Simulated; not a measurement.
# Predicting a coupling of BaCr2As2 from a short series in isotropic strain

How does one exchange coupling of BaCr2As2 follow strain? One row of the series is withheld as a test of the fit.

Main program and level: unnamed code; PBEsol; plane-wave spin-polarised DFT, collinear, PAW, exchange couplings from one run's states; PAW set soft_1.

In doubt: couplings from runs with rigid moments are approximate, which bears on exchange couplings and what follows from them.

## (1) The starting structure

It takes space group I4/mmm (No. 139, tetragonal). Conventional cell: a = 4.130 Å, b = 4.130 Å, c = 12.993 Å, α = 90.00°, β = 90.00°, γ = 90.00°. Nearest to Ba lie 8 As at 3.50 Å and 8 Cr at 3.85 Å. Nearest to Cr lie 4 As at 2.45 Å and 4 Cr at 2.92 Å and 4 Ba at 3.85 Å. As has 4 Cr at 2.45 Å and 4 Ba at 3.50 Å nearest. Farther neighbours are not listed.

Coordinates:

```cif
data_structure
_symmetry_space_group_name_H-M 'I4/mmm'
_symmetry_Int_Tables_number 139
_cell_length_a 4.1302
_cell_length_b 4.1302
_cell_length_c 12.9934
_cell_angle_alpha 90.000
_cell_angle_beta 90.000
_cell_angle_gamma 90.000
_cell_volume 221.65
loop_
_atom_site_label
_atom_site_type_symbol
_atom_site_symmetry_multiplicity
_atom_site_Wyckoff_symbol
_atom_site_fract_x
_atom_site_fract_y
_atom_site_fract_z
_atom_site_occupancy
Ba1 Ba 2 a 0.00000 0.00000 0.00000 1
Cr1 Cr 4 d 0.00000 0.50000 0.25000 1
As1 As 4 e 0.00000 0.00000 0.35179 1
```

## (2) The reference run

File input.yaml:

```yaml
crystal:
  lattice:
    - [-2.065104, 2.065104, 6.496691]
    - [2.065104, -2.065104, 6.496691]
    - [2.065104, 2.065104, -6.496691]
  atoms:
    - { symbol: Ba, position: [0.0, 0.0, 0.0] }
    - { symbol: Cr, position: [0.75, 0.25, 0.5], spin: 2.4 }
    - { symbol: Cr, position: [0.25, 0.75, 0.5], spin: -2.4 }
    - { symbol: As, position: [0.351788, 0.351788, 0.0] }
    - { symbol: As, position: [0.648212, 0.648212, 0.0] }
magnetization:
  spin_polarized: true
kpoints:
  mp_grid: { grid: [14, 14, 14] }
  band_path:
    path:
      - [0.0, 0.0, 0.0]
      - [0.0, 0.0, 0.5]
      - [0.25, 0.25, 0.25]
      - [0.0, 0.5, 0.0]
      - [0.0, 0.0, 0.0]
      - [0.5, 0.5, -0.5]
      - [0.2752603546, 0.7247396454, -0.2752603546]
    npoints: 11
hamiltonian:
  xc: pbesol
  pseudopotentials: { kind: paw, paw: { folder: soft_1 }, xc_functional: pbe }
scf:
  occupations: { method: fermi_dirac, width: 0.1 }
  lower_state_search: "off"
output:
  write_bands: true
  eigenstates:
    nscf_kmesh: { grid: [14, 14, 14] }
    top_band: c68
    exchange_couplings: { magnetic: [{ species: Cr }] }
checkpoint:
  read: ground.run
```

Run with:

```sh
dft run input.yaml --threads 4 --pin off --max-ram 8192MiB --backend cpu --events-out ev --progress --plain --runs-dir out
```

Numbers of over 12 decimals in the logs are rounded to 6 here.

What it wrote:

```text
[...]
k-point 0 ↑: bands = [... 30 lower, 9.3014, 10.1060, 11.6647, 11.7835, 11.7835, 11.9662, 12.0395, 13.2142, ... 6 higher]
  k-point 1 ↑: bands = [... 30 lower, 9.3754, 10.1335, 11.4558, 11.6438, 11.9254, 11.9868, 12.0318, 13.1926, ... 6 higher]
  k-point 2 ↑: bands = [... 30 lower, 9.4944, 10.1672, 11.1040, 11.4238, 11.8241, 12.0563, 12.1728, 13.1757, ... 6 higher]
  k-point 243 ↓: bands = [... 30 lower, 9.3037, 10.2722, 10.6569, 11.8597, 11.9148, 11.9148, 12.0846, 13.2168, ... 6 higher]
[key lines of the parts left out:]
SCF converged after 3 iterations
Magnetization: -0.0000 μB (34.0000 up, 34.0000 down)
Free energy (F): -22189.554118 eV
Fermi energy:    11.186088 eV
```

Run time: 5.6 min. Hardware: 4 threads of Arm Neoverse V2, shared host; peak memory 3 GiB.

No rotation is typed; constrained moments failed or did not fit here, and the run fell back to rigid ones.

The state is antiferromagnetic, the couplings are taken by the formula for rigid moments, and E = −Σ J_ij e_i·e_j over ordered pairs of unit vectors. The series follows the Cr–Cr pairs at 4.13 Å that are the strongest in this run. The other runs scale the cell and the atoms with it by 1 + ε, without relaxing, and converge the same order anew.

## (3) The series

| strain ε (%) | J (meV) | mean-field temperature (K) | largest moment (μB) | cheapest rotation on the mesh | gap |
| --- | --- | --- | --- | --- | --- |
| -4 | 20.72 | 710 | 1.83 | negative | none |
| -2 | 23.92 | 819 | 2.13 | negative | none |
| -1 | 25.03 | 849 | 2.27 | negative | none |
| 0 | 25.85 | 865 | 2.40 | negative | none |
| +1 | ? | ? | ? | ? | ? |
| +2 | 26.8 | 864 | 2.63 | negative | none |
| +4 | 26.92 | 820 | 2.83 | negative | none |

The cheapest rotation is the lowest energy of a small turn of the moments; a negative one marks a state that is not the lowest by its couplings. Wanted: J at strain ε = +1 %.

## (4) The fit

J is a net of several terms, and no law is assured; as a first guess try a power of the distance, |J| ∝ d^(−n), a straight line of ln|J| against ln(1 + ε): ln|J| = a + b ln(1 + ε), with n = −b.

| x = ln(1 + ε) | y = ln\|J\| | x − x̄ | y − ȳ | fit |
| --- | --- | --- | --- | --- |
| -0.04082 | 3.031 | -0.0388 | -0.179 | 3.089 |
| -0.02020 | 3.175 | -0.0182 | -0.0352 | 3.153 |
| -0.01005 | 3.220 | -0.00804 | 0.0102 | 3.185 |
| 0 | 3.252 | 0.00201 | 0.0424 | 3.216 |
| 0.01980 | 3.288 | 0.0218 | 0.0785 | 3.278 |
| 0.03922 | 3.293 | 0.0412 | 0.0830 | 3.338 |

With x̄ = -0.002009 and ȳ = 3.210, least squares gives b = Σ(x − x̄)(y − ȳ)/Σ(x − x̄)² = 3.115 and a = ȳ − b x̄ = 3.216. At x = 0.009950 the line gives y = 3.247, so J = 25.7 meV.

## (5) What came out

| Item | Value |
| --- | --- |
| J predicted by the fit | 25.7 meV |
| J of the withheld run | 26.5 meV |
| mean-field temperature of the withheld run | 872 K |
| largest moment of the withheld run | 2.51 μB |
| its cheapest rotation and gap | negative, none |

In words: The fit predicts 25.7 meV, and the withheld run gave 26.5 meV: a miss of 2.9 %. The line holds the rows used within 6 % of J. No exponent is read from so poor a fit. In 7 of the 7 runs the program gave no Tyablikov temperature (state not lowest). In every row the state is not the lowest by its own couplings, so another order may lie lower. Where the cheapest rotation is negative the state is not the lowest by its own couplings, or nearly so, and the mean-field temperature can be that of another order; the fit is made on J alone.

**Limits.** Computed site moments are counted inside spheres whose size follows the cell. Couplings at rigid moments can miss size and sign. Atoms were strained with the cell and not relaxed. Temperatures are mean-field values for classical spins, which lie above the model's own transition. Against total energies, these couplings put the other orders at 16 meV («antiferro q=(1/2,1/2,1/2) +−+−», self-consistent 58), 20 meV («ferro ++», self-consistent 63), 89 meV («antiferro q=(0,1/2,0) +−+−», self-consistent 101) and 206 meV («antiferro q=(0,0,1/2) +−+−», self-consistent 168) a magnetic atom above «antiferro +−» (free energies at a smearing of 0.1 eV; pairs out to 11.3 Å, the last 1 Å of which moves the sums by up to 11 meV; q in fractions of the reciprocal vectors of the smallest cell). The cell is a computed entry of a database, at its computed volume; whether it is the phase that this substance takes at low temperature was not checked, so the results belong to this structure alone. The program's own search for lower states was off in the run that this rests on.

[Logs and program files are shortened in this print: banners, set-up blocks, solver, clock and traceback lines can be left out without a mark of their own.]

[Logs are printed without paths, hosts, clocks, repeated set-up lines and the standing remarks that a program may print on its own settings, such as how far it seeks lower states.]

[Hosts, paths, dates, database ids (printed as entryN), source tags and the programs' standing remarks are cut or masked in the printed files.]

[Where a cell is said to come from a database of computed structures, the database is the Materials Project.]
